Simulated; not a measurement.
## LaAl4 with a Al vacancy: unfolded bands

How much of the parent's band structure survives the defect in LaAl4 with a Al vacancy? Spin–orbit coupling is left out of the bands throughout.

Program: an electronic-structure code. Level of theory: DFT, PBEsol+U, plane-wave PAW, default files, scalar-relativistic. Results are calculated unless marked as measured.

Most raw output is cut from this account.

## 1. The host crystal

The structure is orthorhombic, space group Immm (No. 71). The conventional cell has a = 4.338 Å, b = 4.360 Å, c = 11.180 Å, α = 90.00°, β = 90.00°, γ = 90.00°. La has 16 Al at 3.33 to 3.55 Å nearest. Al has 8 Al at 2.65 to 3.08 Å and 4 La at 3.53 to 3.55 Å nearest. Nearest to Al lie 5 Al at 2.57 to 2.65 Å and 4 La at 3.33 Å. Farther neighbours are not listed.

## 2. The host crystal

The perfect host is the reference for the supercell.

Input file input.yaml:

```yaml
crystal:
  lattice:
    - [-2.16894807, 2.1800941467, 5.5901744]
    - [2.16894807, -2.1800941467, 5.5901744]
    - [2.16894807, 2.1800941467, -5.5901744]
  atoms:
    - { symbol: La, position: [0.0, 0.0, 0.0] }
    - { symbol: Al, position: [0.7505731, 0.2505731, 0.5] }
    - { symbol: Al, position: [0.2494269, 0.7494269, 0.5] }
    - { symbol: Al, position: [0.38507454, 0.38507454, 0.0] }
    - { symbol: Al, position: [0.61492546, 0.61492546, 0.0] }
kpoints:
  mp_grid: { grid: [8, 8, 8] }
scf:
  occupations: { method: fermi_dirac, width: 0.05 }
  n_extra_bands: 4
hamiltonian:
  xc: pbesol
  pseudopotentials: { kind: paw }
  hubbard: [{ species: La, l: f, u_eff: 6 }]
output:
  forces: true
  stress: true
```

Command:

```bash
> dft run input.yaml --threads 4 --pin off --max-ram 12288MiB --backend cpu --events-out ev --progress --plain --runs-dir out
```

Elapsed: 3 s, on 4 threads of Intel Xeon Platinum 8488C (Sapphire Rapids), shared host; peak memory 0.75 GiB.

Numbers from this step:

- free energy: -8260.8114 eV
- energy at zero smearing: -8260.8015 eV
- smearing term TS: 0.01982 eV
- Fermi energy: 8.762 eV
- symmetry operations: 8
- pressure: -0.6897 GPa

Forces of up to 0.15 eV/Å remain, so this geometry is not at rest at this level.

## 3. Relaxing the atoms

System of this step: La4Al15. The cell holds 19 atoms: 4 La and 15 Al. Its edges and angles: a = 6.150 Å, b = 8.851 Å, c = 8.851 Å, α = 78.3°, β = 69.9°, γ = 69.9°. It derives from LaAl4. How the cell was made: vacancy; removed: Al. Nearest the centre at fractional (0.625, 0.874, 0.376): Al18 at 2.65 Å, Al19 at 2.65 Å, Al13 at 2.65 Å, Al12 at 2.65 Å, Al8 at 3.08 Å, Al11 at 3.08 Å, Al9 at 3.08 Å, La3 at 3.53 Å.

Atoms near a foreign or missing neighbour move off the ideal sites, so they are relaxed first.

Input file input.yaml:

```yaml
crystal:
  lattice:
    - [4.33789614, -4.3601882934, 0.0]
    - [6.50684421, 2.1800941467, -5.5901744]
    - [6.50684421, 2.1800941467, 5.5901744]
  atoms:
    - { symbol: La, position: [0.0, 0.0, 0.0] }
    - { symbol: La, position: [0.25, 0.25, 0.25] }
    - { symbol: La, position: [0.5, 0.5, 0.5] }
    - { symbol: La, position: [0.75, 0.75, 0.75] }
    - { symbol: Al, position: [0.875, 0.1244269, 0.6255731] }
    - { symbol: Al, position: [0.125, 0.3744269, 0.8755731] }
    - { symbol: Al, position: [0.375, 0.6244269, 0.1255731] }
    - { symbol: Al, position: [0.125, 0.8755731, 0.3744269] }
    - { symbol: Al, position: [0.375, 0.1255731, 0.6244269] }
    - { symbol: Al, position: [0.625, 0.3755731, 0.8744269] }
    - { symbol: Al, position: [0.875, 0.6255731, 0.1244269] }
    - { symbol: Al, position: [0.0, 0.61492546, 0.38507454] }
    - { symbol: Al, position: [0.25, 0.86492546, 0.63507454] }
    - { symbol: Al, position: [0.5, 0.11492546, 0.88507454] }
    - { symbol: Al, position: [0.75, 0.36492546, 0.13507454] }
    - { symbol: Al, position: [0.0, 0.38507454, 0.61492546] }
    - { symbol: Al, position: [0.25, 0.63507454, 0.86492546] }
    - { symbol: Al, position: [0.5, 0.88507454, 0.11492546] }
    - { symbol: Al, position: [0.75, 0.13507454, 0.36492546] }
kpoints:
  mp_grid: { grid: [6, 4, 4] }
scf:
  occupations: { method: fermi_dirac, width: 0.05 }
  n_extra_bands: 21
hamiltonian:
  xc: pbesol
  pseudopotentials: { kind: paw }
  hubbard: [{ species: La, l: f, u_eff: 6 }]
output:
  forces: true
relax:
  f_tol: 0.04
  max_steps: 40
```

Run time: 71 s. Hardware: 4 threads; peak memory 2.2 GiB.

This run has no spin polarisation although its electron count is odd.

Step by step:

```csv
step,energy less that of the first step (eV),largest force component (eV/Å)
1,0.0000,0.5528
2,-0.3341,0.2611
3,-0.4620,0.1048
4,-0.4873,0.0347
5,-0.4873,0.0347
```

Forces are held to the 2 operations that the run works with; a distortion that breaks them can't arise in this run.

The atoms that moved most (Å):

```csv
atom,dx,dy,dz,length
Al19,-0.518,0.046,0.242,0.574
Al18,0.518,-0.046,0.242,0.574
Al12,-0.044,0.359,-0.209,0.418
Al13,0.044,-0.359,-0.209,0.418
Al15,-0.065,0.036,0.144,0.162
Al14,0.065,-0.036,0.144,0.162
Al9,0.124,0.088,0.001,0.152
Al11,-0.124,-0.088,0.001,0.152
```

Final coordinates:

```cif
data_structure
_symmetry_space_group_name_H-M 'P 1'
_symmetry_Int_Tables_number 1
_cell_length_a 6.1505
_cell_length_b 8.8511
_cell_length_c 8.8511
_cell_angle_alpha 78.334
_cell_angle_beta 69.887
_cell_angle_gamma 69.887
_cell_volume 422.93
loop_
_atom_site_label
_atom_site_type_symbol
_atom_site_fract_x
_atom_site_fract_y
_atom_site_fract_z
_atom_site_occupancy
La1 La 0.01815 0.00015 0.99098 1
La2 La 0.23185 0.25902 0.24985 1
La3 La 0.49106 0.49568 0.49790 1
La4 La 0.75894 0.75210 0.75432 1
Al5 Al 0.87596 0.12029 0.61766 1
Al6 Al 0.12500 0.37435 0.87565 1
Al7 Al 0.37404 0.63234 0.12971 1
Al8 Al 0.12500 0.87658 0.37342 1
Al9 Al 0.36708 0.13759 0.63671 1
Al10 Al 0.62500 0.37515 0.87485 1
Al11 Al 0.88292 0.61329 0.11241 1
Al12 Al 0.93561 0.65168 0.38442 1
Al13 Al 0.31439 0.86558 0.59832 1
Al14 Al 0.50991 0.10374 0.89958 1
Al15 Al 0.74009 0.35042 0.14626 1
Al16 Al 0.98926 0.39648 0.60567 1
Al17 Al 0.26074 0.64433 0.85352 1
Al18 Al 0.53784 0.89062 0.16382 1
Al19 Al 0.71216 0.08618 0.35938 1
```

This step gave:

* free energy: -32518.1866 eV
* energy at zero smearing: -32518.1478 eV
* smearing term TS: 0.07755 eV
* Fermi energy: 8.299 eV
* symmetry operations: 2

The relaxation ends 26 meV an atom lower, with a largest force component of 0.035 eV/Å.

## 4. Effective bands

The supercell folds the bands of 4 small cells together. Projecting each state on the small cell's wave vectors undoes that and gives the initial-state part of what angle-resolved photoemission maps, without matrix elements.

Input file input.yaml:

```yaml
crystal:
  lattice:
    - [4.33789614, -4.3601882934, 0.0]
    - [6.50684421, 2.1800941467, -5.5901744]
    - [6.50684421, 2.1800941467, 5.5901744]
  atoms:
    - { symbol: La, position: [0.0181470637, 0.000145423, -0.0090186042] }
    - { symbol: La, position: [0.2318529363, 0.2590186042, 0.249854577] }
    - { symbol: La, position: [0.4910592308, 0.4956800255, 0.4979017505] }
    - { symbol: La, position: [0.7589407692, 0.7520982495, 0.7543199745] }
    - { symbol: Al, position: [0.8759606158, 0.1202899838, 0.6176573872] }
    - { symbol: Al, position: [0.125, 0.3743454985, 0.8756545015] }
    - { symbol: Al, position: [0.3740393842, 0.6323426128, 0.1297100162] }
    - { symbol: Al, position: [0.125, 0.8765830051, 0.3734169949] }
    - { symbol: Al, position: [0.3670786615, 0.1375915462, 0.6367054627] }
    - { symbol: Al, position: [0.625, 0.375147342, 0.874852658] }
    - { symbol: Al, position: [0.8829213385, 0.6132945373, 0.1124084538] }
    - { symbol: Al, position: [-0.0643931814, 0.6516792333, 0.3844159669] }
    - { symbol: Al, position: [0.3143931814, 0.8655840331, 0.5983207667] }
    - { symbol: Al, position: [0.5099055933, 0.1037428156, 0.8995792402] }
    - { symbol: Al, position: [0.7400944067, 0.3504207598, 0.1462571844] }
    - { symbol: Al, position: [-0.0107350845, 0.3964829472, 0.6056682513] }
    - { symbol: Al, position: [0.2607350845, 0.6443317487, 0.8535170528] }
    - { symbol: Al, position: [0.5378365594, 0.8906156492, 0.1638209147] }
    - { symbol: Al, position: [0.7121634406, 0.0861790853, 0.3593843508] }
kpoints:
  mp_grid: { grid: [6, 4, 4] }
scf:
  occupations: { method: fermi_dirac, width: 0.05 }
  n_extra_bands: 22
hamiltonian:
  xc: pbesol
  pseudopotentials: { kind: paw }
  hubbard: [{ species: La, l: f, u_eff: 6 }]
output:
  forces: true
  stress: true
  dos:
    projected:
      site_lists:
        La: [0, 1, 2, 3]
        Al: [4, 5, 6, 7, 8, 9, 10, 11, 12, 13, 14, 15, 16, 17, 18]
    de: 0.05
    e_range: [-30, 12]
    method: { smearing: { sigma: 0.1, scheme: gaussian } }
  eigenstates:
    kpoints:
      - [0.0, 0.0, 0.0]
      - [0.0, -0.08333333, 0.08333333]
      - [0.0, -0.16666667, 0.16666667]
      - [0.0, -0.25, 0.25]
      - [0.0, -0.33333333, 0.33333333]
      - [0.0, -0.41666667, 0.41666667]
      # [... 34 more points ...]
      - [0.4375, 0.4375, -0.125]
      - [0.5, 0.5, 0.0]
    e_range: [-9.0, 4.0]
    unfold: { supercell_matrix: [[-1, 1, 0], [0, 1, 2], [1, 2, 2]] }
```

The job ended after 54 s (4 threads; peak memory 3 GiB; 3.6 min of CPU time).

Numbers from this step:

```
pressure                                       : -3.133 GPa
zero of energy                                 : Fermi level
share of occupied states in no projected shell : 0.0053 of the occupied states in the window
DOS at the Fermi level                         : 9.555 states/eV/cell
```

A(k,E), total over k along the path and E. Zero: Fermi level.

Ten even steps from '0' (0.02 eV⁻¹) to '9' (3.32 eV⁻¹), each cell a mean:
```
124545343246422465244454235433
223695532464233145523559323521
333567766752222235766876323354
754335998433477433489953764365
568756665533455433556565553124
145464236334622643363236245445
322335432323233232323453333444
422444643342133124334644421234
445555555433433443355555334554
679753234424455442443235644421
233221112443333235421112232210
121001000133211232100010113221
210001000123211232100010122234
310000100122344322100110332233
210000122201333310222200332100
120000021002100120012000012200
011000010011000011001000000210
002101232120000002123210000021
000232113300000000331123000013
000010023310000001332001000013
000111220120000002101211000120
001222100012000021000122001200
```
Columns: k along the path (Å⁻¹) from 0 to 4.23 (not evenly spaced); rows upwards: E (eV) from -8.7 to 2.90.

Peaks of A(k,E) at the labelled points: for each region the eleven nearest the zero at most, each over 6 % of that point's highest, less those above the energy where the solved bands run out; weight and spread sum the levels within three half widths or 0.3 eV, so near peaks share levels. Peaks of the spectral function, the first 40 of 63 rows:

```csv
point,weight on,E (eV),A (1/eV),weight near the peak,rms spread of levels (eV)
Γ,total,-4.66,1.548,1.694,0.211
Γ,total,-4.3,1.827,1.885,0.312
Γ,total,-3.72,0.794,1.259,0.286
Γ,total,-2.24,2.796,1.879,0.081
Γ,total,-1.28,2.005,2.068,0.274
Γ,total,-0.78,1.665,1.967,0.258
Γ,total,1.02,3.241,2.718,0.158
Γ,total,1.6,1.367,2.26,0.407
Γ,total,2.08,1.125,0.957,0.247
X,total,-8.56,1.258,0.989,0.235
X,total,-8.04,0.601,0.989,0.235
X,total,-6.96,1.557,0.954,0.047
X,total,-3.5,0.303,0.115,0.079
X,total,-2.06,2.534,2.525,0.216
X,total,-1.78,2.301,3.052,0.301
X,total,-0.9,1.882,1.437,0.25
X,total,-0.08,2.085,2.683,0.239
X,total,0.38,3.144,2.806,0.268
X,total,2.08,4.301,3.401,0.17
F_2,total,-7.36,1.538,1.237,0.223
F_2,total,-6.58,1.342,0.975,0.165
F_2,total,-5,1.315,0.97,0.145
F_2,total,-2.26,1.775,1.946,0.284
F_2,total,-1.7,2.078,2.387,0.315
F_2,total,-1.36,1.947,1.95,0.209
F_2,total,0.08,3.002,1.902,0.098
F_2,total,0.88,2.769,2.792,0.228
F_2,total,1.28,3.368,3.768,0.288
SIGMA_0,total,-7.36,1.538,1.237,0.223
SIGMA_0,total,-6.58,1.342,0.975,0.165
SIGMA_0,total,-5,1.315,0.97,0.145
SIGMA_0,total,-2.26,1.775,1.946,0.284
SIGMA_0,total,-1.7,2.078,2.387,0.315
SIGMA_0,total,-1.36,1.947,1.95,0.209
SIGMA_0,total,0.08,3.002,1.902,0.098
SIGMA_0,total,0.88,2.769,2.792,0.228
SIGMA_0,total,1.28,3.368,3.768,0.288
Y_0,total,-7.38,1.604,1.305,0.244
Y_0,total,-6.62,1.303,1.012,0.187
Y_0,total,-5,1.23,0.965,0.148
```

The DOS has structure finer than the step of the table below, so its rows give means over 1 eV, whole bins alone (the curve runs from -18.7 to 2.67 eV). Peaks (eV: height): total -16.8: 86.2, 1.3: 15.8; Al 3p -4.5: 4.14, -3.9: 3.93, -2.0: 10.5, 1.1: 5.76; Al 3s -6.7: 3.06, -6.1: 3.07, -4.5: 2.77, 1.3: 2.71; La 5d -1.4: 4.20, 0.5: 4.25, 1.3: 5.62, 2.3: 5.38; La 6p* -1.9: 0.374, 1.3: 1.01, 2.5: 1.38.

* holds the states left over by the projection beside any projected weight of its own. DOS against E, zero at the Fermi level; means over each step; 7 of 8 lines; values in states/eV/cell:

```csv
E (eV),total,Al 3p,Al 3s,La 5d,La 6p*,La 6s,La 4f
-18,0,0,0,0,0,0,0
-17,23.9,0.926,0.136,0.0312,0,0.0247,7.9e-4
-16,0.126,0.00199,1.0e-4,1.0e-4,0,6.4e-5,1.1e-5
-15,0,0,0,0,0,0,0
-14,0,0,0,0,0,0,0
-13,0,0,0,0,0,0,0
-12,0,0,0,0,0,0,0
-11,0,0,0,0,0,0,0
-10,0,0,4.5e-5,0,0,2.5e-5,0
-9,1.31,0.316,0.725,0.0165,0.0250,0.230,1.8e-4
-8,3.41,1.26,1.70,0.141,0.100,0.210,0.00105
-7,4.64,1.89,2.08,0.405,0.123,0.133,0.00317
-6,5.27,2.20,2.20,0.608,0.122,0.138,0.00692
-5,5.17,2.46,1.87,0.562,0.0999,0.167,0.0159
-4,5.56,2.98,1.67,0.625,0.114,0.149,0.0239
-3,7.84,5.19,1.16,1.02,0.158,0.280,0.0289
-2,12.7,8.86,0.650,2.68,0.289,0.150,0.0481
-1,7.73,4.17,0.495,2.79,0.167,0.0581,0.0539
0,8.56,3.55,1.36,3.01,0.345,0.137,0.149
1,12.3,4.56,2.02,4.33,0.746,0.346,0.336
2,13.2,4.21,2.19,4.85,1.06,0.343,0.582
```

Simulated valence spectra by photon energy, shown to 13 eV, since a deeper line would dwarf them at some energies; the 100 % can be that line's tail at the edge; this run's widths, added to any smearing of the DOS itself: Gaussian 0.3 eV, Lorentzian 0.1 eV plus 0.08 an eV of depth. Table of intensity by binding energy, zero at the Fermi level; values in % of the maximum within 13 eV:

```csv
binding energy (eV),21.2 eV,150 eV,1486.7 eV,2150 eV,5414.7 eV
-1.0,1.77,2.25,3.23,3.60,5.34
-0.5,3.70,4.14,5.46,5.86,7.81
0.0,40.4,40.3,48.0,48.9,53.7
0.5,59.4,49.9,63.0,63.5,66.0
1.0,79.5,57.2,79.7,80.1,81.0
1.5,97.2,84.5,98.2,98.0,98.2
2.0,79.5,99.7,87.7,87.2,90.0
2.5,51.9,81.7,66.1,66.5,74.4
3.0,33.4,67.4,52.4,53.7,65.5
3.5,25.8,57.3,47.1,49.1,62.6
4.0,23.7,57.1,48.9,51.4,66.7
4.5,24.2,61.2,54.1,57.2,75.9
5.0,20.4,51.1,47.3,50.4,67.7
5.5,18.3,43.2,42.6,45.5,61.5
6.0,20.9,51.1,51.0,54.7,74.4
6.5,20.4,53.1,53.1,57.2,78.9
7.0,14.8,43.5,43.3,46.9,66.4
7.5,11.1,38.8,38.3,41.9,61.3
8.0,8.16,34.0,34.1,37.8,57.6
8.5,5.38,25.9,27.7,31.2,50.1
9.0,3.13,16.1,19.7,22.9,38.9
9.5,1.63,8.08,12.9,15.5,28.3
10.0,0.983,4.85,10.7,13.3,25.4
10.5,0.696,3.70,10.6,13.4,26.6
11.0,0.533,3.25,11.5,14.7,29.7
11.5,-,3.14,13.0,16.9,34.4
12.0,-,3.27,15.3,19.9,41.1
12.5,-,3.61,18.6,24.3,50.3
```

(Continued in part 2 of 2.)

[Logs are printed without paths, hosts, clocks, repeated set-up lines and the standing remarks that a program may print on its own settings, such as how far it seeks lower states.]

[Hosts, paths, dates, database ids (printed as entryN), source tags and the programs' standing remarks are cut or masked in the printed files.]

[Maps of the electrostatic potential energy from the program leave out the sawtooth potential of an applied field or a dipole correction, so their vacuum need not be flat; work functions include it.]
